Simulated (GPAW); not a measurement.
# BN: what the settings do to the optical spectrum, part 2 of 2

Settings are changed, step by step, from a base run on BN. The cell comes from an older database entry, whose edges can differ from later determinations, mostly by under a per cent.

GPAW 26.7.0; DFT, PBE, plane-wave PAW (GPAW data sets), scalar-relativistic, RPA, optical limit.

So far, electronic dielectric constant ε∞, mean over x, y and z (by symmetry where fewer were run): step 3 (dielectric function, RPA) 4.50.

The database entry behind the starting cell has ideal inner coordinates that were not refined, so it need not match the best structure at ambient conditions.

## Step 7: Scissors of 1 eV

The input, df.py:

```python
from gpaw.response.df import DielectricFunction

df = DielectricFunction('full.gpw', frequencies={'type': 'nonlinear', 'domega0': 0.03, 'omega2': 8},
                        ecut=70,
                        eta=0.12,
                        nbands=24,
                        eshift=1,
                        txt='df.txt')
for direction in ['x', 'z']:
    df.get_dielectric_function(xc='RPA', direction=direction, filename=f'df_{direction}.csv')
```

On the command line:

```console
$ OMP_NUM_THREADS=1 python df.py
```

Numbers of over 12 decimals in the logs are rounded to 6 here.

What it wrote:

```text
Using integrator: PointIntegrator
NonLinearFrequencyDescriptor(from 0.000 to 57.539 eV, 483 points)
Nonperiodic BCs:  [False False False]
Using integrator: PointIntegrator
NonLinearFrequencyDescriptor(from 0.000 to 57.539 eV, 483 points)
Nonperiodic BCs:  [False False False]

Calculating chi0 body with:
    Ground state adapter containing:
    Number of spins: 1
    Number of kpoints: 1800
    Number of irreducible kpoints: 192
    Number of completely occupied states: 8
    Number of partially occupied states: 8

    Linear response parametrization:
    q_c: [0.0, 0.0, 0.0]
[...]
Calculating chi0 optical extensions with:
    Ground state adapter containing:
    Number of spins: 1
    Number of kpoints: 1800
    Number of irreducible kpoints: 192
    Number of completely occupied states: 8
    Number of partially occupied states: 8

    Linear response parametrization:
    Number of frequency points: 483
    Planewave cutoff: 70.0
    Number of bands: 24
    Number of planewaves: 35
    Broadening (eta): 0.12
Integrating chi0 head and wings.

Symmetries of q_c:
    Direct symmetries (Uq -> q): 6
    Indirect symmetries (TUq -> q): 6
In total 12 allowed symmetries.

192 groups of equivalent kpoints. 89.333333% reduction.

Integral kind: spectral function wings
```

Elapsed: 9.4 s, on 1 thread of Arm Neoverse V1, shared host; peak memory 0.23 GiB.

Read-outs, printed or worked out from the files:

| Quantity | Value |
| --- | --- |
| electronic dielectric constant ε∞, mean over x, y and z (by symmetry where fewer were run) | 4.253 |
| main peak of Im epsilon, first axis | 12.27 eV |

The runs together, line E ∥ x. The Im ε, E ∥ x by photon energy; read off at these points:

| photon energy (eV) | base run | scissors of 1 eV |
| --- | --- | --- |
| 0.00 | 0 | 0 |
| 0.50 | 0.00254 | 0.00200 |
| 1.00 | 0.00514 | 0.00405 |
| 1.50 | 0.00786 | 0.00616 |
| 2.00 | 0.0107 | 0.00839 |
| 2.50 | 0.0139 | 0.0108 |
| 3.00 | 0.0174 | 0.0134 |
| 3.50 | 0.0213 | 0.0163 |
| 4.00 | 0.0259 | 0.0196 |
| 4.50 | 0.0314 | 0.0234 |
| 5.00 | 0.0380 | 0.0278 |
| 5.50 | 0.0462 | 0.0331 |
| 6.00 | 0.0568 | 0.0395 |
| 6.50 | 0.0709 | 0.0477 |
| 7.00 | 0.0907 | 0.0581 |
| 7.50 | 0.121 | 0.0721 |
| 8.00 | 0.175 | 0.0919 |
| 8.50 | 0.376 | 0.122 |
| 9.00 | 0.917 | 0.176 |
| 9.50 | 1.92 | 0.378 |
| 10.00 | 3.77 | 0.919 |
| 10.50 | 10.3 | 1.93 |
| 11.00 | 11.4 | 3.78 |
| 11.25 | 14.1 | 6.86 |
| 11.50 | 12.4 | 10.3 |
| 12.00 | 10.5 | 11.4 |
| 12.26 | 10.4 | 14.2 |
| 12.50 | 9.63 | 12.4 |
| 13.00 | 7.64 | 10.5 |
| 13.50 | 7.06 | 9.63 |

ε∞ goes from 4.50 to 4.25 and the main peak goes from 11.3 to 12.3 eV, at about the same cost with the bands' step included (this step alone took 9.4 s, against 9.1 s).

## Step 8: Scissors of 1.5 eV

df.py, as its differences from that of step 7:

```diff
@@ -6,3 +6,3 @@
                         nbands=24,
-                        eshift=1,
+                        eshift=1.5,
                         txt='df.txt')
```

On the command line:

```console
$ OMP_NUM_THREADS=1 python df.py
```

What it wrote:

```text
Using integrator: PointIntegrator
NonLinearFrequencyDescriptor(from 0.000 to 57.539 eV, 483 points)
Nonperiodic BCs:  [False False False]
Using integrator: PointIntegrator
NonLinearFrequencyDescriptor(from 0.000 to 57.539 eV, 483 points)
Nonperiodic BCs:  [False False False]

Calculating chi0 body with:
    Ground state adapter containing:
    Number of spins: 1
    Number of kpoints: 1800
    Number of irreducible kpoints: 192
    Number of completely occupied states: 8
    Number of partially occupied states: 8

    Linear response parametrization:
    q_c: [0.0, 0.0, 0.0]
[...]
Calculating chi0 optical extensions with:
    Ground state adapter containing:
    Number of spins: 1
    Number of kpoints: 1800
    Number of irreducible kpoints: 192
    Number of completely occupied states: 8
    Number of partially occupied states: 8

    Linear response parametrization:
    Number of frequency points: 483
    Planewave cutoff: 70.0
    Number of bands: 24
    Number of planewaves: 35
    Broadening (eta): 0.12
Integrating chi0 head and wings.

Symmetries of q_c:
    Direct symmetries (Uq -> q): 6
    Indirect symmetries (TUq -> q): 6
In total 12 allowed symmetries.

192 groups of equivalent kpoints. 89.333333% reduction.

Integral kind: spectral function wings
```

It took 9.2 s on 1 thread; peak memory 0.23 GiB.

Read-outs, printed or worked out from the files:

| Item | Value |
| --- | --- |
| electronic dielectric constant ε∞, mean over x, y and z (by symmetry where fewer were run) | 4.143 |
| main peak of Im epsilon, first axis | 12.77 eV |

The Im ε, E ∥ x has structure finer than the step of the table below, so its rows give means over 0.5 eV, whole bins alone (the curve runs from 0 to 14.0 eV). Peaks (eV: height): base run 11.25: 14.2; scissors of 1.5 eV 12.75: 14.1.

The runs together, line E ∥ x. Im ε, E ∥ x against photon energy; means over each step:

| photon energy (eV) | base run | scissors of 1.5 eV |
| --- | --- | --- |
| 0.5 | 0.00255 | 0.00179 |
| 1.0 | 0.00515 | 0.00362 |
| 1.5 | 0.00786 | 0.00550 |
| 2.0 | 0.0108 | 0.00748 |
| 2.5 | 0.0139 | 0.00959 |
| 3.0 | 0.0174 | 0.0119 |
| 3.5 | 0.0214 | 0.0144 |
| 4.0 | 0.0260 | 0.0172 |
| 4.5 | 0.0314 | 0.0204 |
| 5.0 | 0.0380 | 0.0242 |
| 5.5 | 0.0463 | 0.0285 |
| 6.0 | 0.0569 | 0.0338 |
| 6.5 | 0.0711 | 0.0402 |
| 7.0 | 0.0911 | 0.0483 |
| 7.5 | 0.122 | 0.0588 |
| 8.0 | 0.179 | 0.0729 |
| 8.5 | 0.389 | 0.0929 |
| 9.0 | 0.930 | 0.124 |
| 9.5 | 2.06 | 0.181 |
| 10.0 | 4.20 | 0.391 |
| 10.5 | 10.0 | 0.931 |
| 11.0 | 12.0 | 2.07 |
| 11.5 | 12.7 | 4.22 |
| 12.0 | 10.6 | 10.0 |
| 12.5 | 9.45 | 12.1 |
| 13.0 | 7.54 | 12.7 |
| 13.5 | 7.20 | 10.6 |

ε∞ goes from 4.50 to 4.14 and the main peak goes from 11.3 to 12.8 eV, at about the same cost with the bands' step included (this step alone took 9.2 s, against 9.1 s).

## Step 9: The ladder

Times include the step that made the bands; memory is that of the last step alone.

Times are for 1 thread of Arm Neoverse V1, shared host. Results by setting:

| no. | run | electronic dielectric constant ε∞, mean over x, y and z (by symmetry where fewer were run) | main peak of Im epsilon, first axis (eV) | time | memory (GiB) |
| --- | --- | --- | --- | --- | --- |
| 1 | dielectric function, RPA | 4.500 | 11.27 | 68 s | 0.23 |
| 2 | scissors of 0.25 eV | 4.435 | 11.53 | 68 s | 0.23 |
| 3 | scissors of 0.5 eV | 4.372 | 11.78 | 68 s | 0.23 |
| 4 | scissors of 0.75 eV | 4.312 | 12.02 | 68 s | 0.23 |
| 5 | scissors of 1 eV | 4.253 | 12.27 | 68 s | 0.23 |
| 6 | scissors of 1.5 eV | 4.143 | 12.77 | 68 s | 0.23 |

## Step 10: Summary of results

```json
{
 "electronic dielectric constant ε∞, mean over x, y and z (by symmetry where fewer were run) (RPA)": "4.50",
 "main peak of Im epsilon, first axis": "11.3 eV"
}
```

In words: ε∞ moves most in “scissors of 1.5 eV” (-8 %), “scissors of 1 eV” (-5 %) and “scissors of 0.75 eV” (-4 %). On the mesh the gap is 5.19 eV and the least direct gap 8.33 eV, so on this mesh the band edges lie at different points. Across the runs of step 9 the electronic dielectric constant ε∞, mean over x, y and z (by symmetry where fewer were run) runs from 4.14 (scissors of 1.5 eV) to 4.50 (dielectric function, RPA). Excitons and phonon-assisted transitions are missing; PBE gaps are as a rule too small, which pulls the onset down and ε∞ up. The sum runs over mesh points, so small or evenly spaced maxima can still be ripples of the mesh.

[Machine, clock and banner lines and Python warnings are left out of the logs.]

[Logs are printed without paths, hosts, clocks, repeated set-up lines and the standing remarks that a program may print on its own settings, such as how far it seeks lower states.]

[Hosts, paths, dates, database ids (printed as entryN), source tags and the programs' standing remarks are cut or masked in the printed files.]
